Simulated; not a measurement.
## LiF (Griceite, Fm-3m): ε∞ against volume, fitted and tested on a withheld row

System: LiF (Griceite, Fm-3m), 1 Li and 1 F in the cell. From the study “LiF (Griceite, Fm-3m): zone-centre modes under pressure”.

Method: DFT LDA, scalar-relativistic, plane waves, PAW; PAW set soft_1. Settings shared by all rows: cutoff 420 eV. The PAW files were made for PBE; the program adapts parts of them to the functional of the run, but their partial waves stay those of PBE, an approximation that was not tested in this session. Only the zone centre was solved, so an instability at another wavevector cannot show here.

Each row is one cell with its response, relaxed at fixed volume as far as symmetry leaves anything free; energies are extrapolated to zero smearing, and E0 is that at rest; shape and atoms are relaxed in each cell where symmetry leaves them free.

Computed values, one withheld:

```tsv
volume (Å³/atom)	ε∞
6.7107	?
6.8598	2.1436
7.0089	2.1369
7.1581	2.1305
7.3072	2.1242
7.3818	2.1211
7.4563	2.1181
7.6054	2.1122
7.7546	2.1064
7.9037	2.1008
```

**Question.** Choose a law, fit it, and give the withheld ε∞ (volume = 6.7107 Å³/atom).

**Law.** No simple law fixes how ε∞ follows the volume; over a few percent its logarithm is smooth, so a cubic in u = ln(V/7.3818) is fitted. In symbols, ln ε∞ = c0 + c1 u + c2 u² + c3 u³.

**Fit.** Least squares on 9 rows gives c0 = 0.751942, c1 = -0.143127, c2 = 0.022968 and c3 = 0.145698.

```tsv
volume (Å³/atom)	ln ε∞	computed	fit	computed − fit
6.8598	0.7625	2.1436	2.14364	-0.00004
7.0089	0.7594	2.1369	2.13700	-0.00010
7.1581	0.7564	2.1305	2.13052	-0.00002
7.3072	0.7534	2.1242	2.12421	-0.00001
7.3818	0.7519	2.1211	2.12112	-0.00002
7.4563	0.7505	2.1181	2.11807	0.00003
7.6054	0.7477	2.1122	2.11213	0.00007
7.7546	0.7450	2.1064	2.10636	0.00004
7.9037	0.7423	2.1008	2.10080	0.00000
```

At u = 0 the slope d ln ε∞ / d ln V is -0.143, so ε∞ falls as the cell expands.

**Prediction.** At volume = 6.7107 Å³/atom, the fit gives ln ε∞ = 0.7657, so the law predicts 2.15043. The computed value is 2.1504, within one unit of its last digit of the prediction. The row lies beyond the fitted rows, so this is an extrapolation.

Measured cost of this study's runs, whether or not they are used above (LDA, LiF, 2 atoms, cutoff 420 eV), all on 4 threads of AMD EPYC 7B13 (Zen 3), shared host:

| run | k-mesh | runs | wall time |
| --- | --- | --- | --- |
| cell relaxation | 10×10×10 | 2 | 0.56 to 1.6 s each |
| cell relaxation | 12×12×12 | 1 | 0.95 s |
| DFPT phonons and Raman tensors | 12×12×12 | 1 | 30 s |
| SCF | 12×12×12 | 9 | 0.29 to 0.33 s each |
| DFPT phonons | 12×12×12 | 9 | 2.8 to 4.1 s each |

[Logs are printed without paths, hosts, clocks, repeated set-up lines and the standing remarks that a program may print on its own settings, such as how far it seeks lower states.]

[Hosts, paths, dates, database ids (printed as entryN), source tags and the programs' standing remarks are cut or masked in the printed files.]
